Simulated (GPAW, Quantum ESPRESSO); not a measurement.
Two runs for the B K edge of atom 1 in Be2B (Fm-3m). Run A: Quantum ESPRESSO XSpectra, LDA, excited-electron core hole (neutral cell), 18-atom cell with 5.7 Å between holes, 6×6×6 k points, dipole transitions, Lorentzian half width 0.4 eV. Run B differs in one choice.

Energy from the energy zero of the input (xe0, at the border of filled and empty states); intensity scaled to a mean of 1 over the first 20 eV:

| E (eV) | A | B |
| --- | --- | --- |
| -2.0 | 0.04 | 0.04 |
| -1.5 | 0.06 | 0.05 |
| -1.0 | 0.10 | 0.08 |
| -0.5 | 0.19 | 0.17 |
| 0.0 | 0.47 | 0.55 |
| 0.5 | 0.63 | 0.72 |
| 1.0 | 0.53 | 0.56 |
| 1.5 | 0.47 | 0.51 |
| 2.0 | 0.33 | 0.34 |
| 2.5 | 0.19 | 0.16 |
| 3.0 | 0.14 | 0.12 |
| 3.5 | 0.16 | 0.13 |
| 4.0 | 0.23 | 0.20 |
| 4.5 | 0.41 | 0.41 |
| 5.0 | 0.71 | 0.74 |
| 5.5 | 1.00 | 1.03 |
| 6.0 | 1.14 | 1.14 |
| 6.5 | 1.06 | 1.10 |
| 7.0 | 0.97 | 1.07 |
| 7.5 | 1.12 | 1.18 |
| 8.0 | 1.30 | 1.34 |
| 8.5 | 1.47 | 1.48 |
| 9.0 | 1.63 | 1.62 |
| 9.5 | 1.87 | 1.74 |
| 10.0 | 1.98 | 1.79 |
| 10.5 | 1.90 | 1.76 |
| 11.0 | 1.66 | 1.71 |
| 11.5 | 1.77 | 1.70 |
| 12.0 | 1.86 | 1.69 |
| 12.5 | 1.87 | 1.64 |
| 13.0 | 1.73 | 1.56 |
| 13.5 | 1.54 | 1.46 |
| 14.0 | 1.42 | 1.35 |
| 14.5 | 1.35 | 1.24 |
| 15.0 | 1.21 | 1.12 |
| 15.5 | 0.92 | 1.00 |
| 16.0 | 0.63 | 0.90 |
| 16.5 | 0.64 | 0.82 |
| 17.0 | 0.76 | 0.77 |
| 17.5 | 0.59 | 0.71 |
| 18.0 | 0.38 | 0.67 |
| 18.5 | 0.40 | 0.65 |
| 19.0 | 0.70 | 0.63 |
| 19.5 | 0.82 | 0.61 |
| 20.0 | 0.47 | 0.57 |
| 20.5 | 0.27 | 0.54 |
| 21.0 | 0.24 | 0.52 |
| 21.5 | 0.25 | 0.52 |
| 22.0 | 0.29 | 0.53 |
| 22.5 | 0.42 | 0.54 |
| 23.0 | 0.53 | 0.56 |
| 23.5 | 0.61 | 0.57 |
| 24.0 | 0.72 | 0.58 |
| 24.5 | 0.75 | 0.58 |
| 25.0 | 0.69 | 0.58 |
| 25.5 | 0.61 | 0.57 |
| 26.0 | 0.56 | 0.55 |
| 26.5 | 0.50 | 0.54 |
| 27.0 | 0.48 | 0.52 |
| 27.5 | 0.40 | 0.51 |
| 28.0 | 0.35 | 0.49 |
| 28.5 | 0.32 | 0.49 |
| 29.0 | 0.30 | 0.48 |
| 29.5 | 0.33 | 0.49 |
| 30.0 | 0.37 | 0.50 |
| 30.5 | 0.39 | 0.51 |
| 31.0 | 0.45 | 0.53 |
| 31.5 | 0.53 | 0.55 |
| 32.0 | 0.70 | 0.56 |

Q: What was changed?
a) the broadening
b) the volume of the cell
c) the k mesh of the field
d) the k mesh of the spectrum

(a): run B changes the broadening from Lorentzian half width 0.4 eV to Lorentzian half width 0.3 eV up to 4 eV, rising linearly to 2.5 eV at 25 eV. Against the first run the r.m.s. difference is 13 %. The highest intensity below 16 eV goes from 9.9 eV (2.00) to 10.0 eV (1.79). Other settings could leave a like mark; this is the one that was changed.

Measured cost of this study's runs, whether or not they are used above (LDA, Be2B, cutoff 57 Ry), on shared hosts:

| program | run | atoms | k-mesh | core hole | hardware | wall time |
| --- | --- | --- | --- | --- | --- | --- |
| Quantum ESPRESSO's pw.x | SCF | 3 | 10×10×10 | – | 4 MPI ranks of Arm Neoverse V2 | 2.8 s |
| Quantum ESPRESSO's pw.x | SCF | 18 | 5×5×5 | XCH | 4 MPI ranks of Arm Neoverse V2 | 92 s |
| Quantum ESPRESSO's xspectra.x | absorption spectrum | 18 | 6×6×6 | XCH | 4 MPI ranks of Arm Neoverse V2 | 6.2 min |
| Quantum ESPRESSO's xspectra.x | a stored spectrum broadened anew | 18 | 6×6×6 | XCH | 1 thread of Arm Neoverse V2 | 5.5 s |

Each time is that of one step. Some steps read the files of earlier runs, which need not all be listed here.

[Hosts, paths, dates, database ids (printed as entryN), source tags and the programs' standing remarks are cut or masked in the printed files.]

[Lists of maxima count a maximum above −3 eV only where it reaches 4 % of the highest in the window and stands out from its surroundings by 2 % of it (1.5 % where it reaches 55 %); shoulders and weaker maxima are passed over, and of the rest the first, up to two pre-edge ones and the few strongest are named.]

[This study's Quantum ESPRESSO runs used version 7.5.]
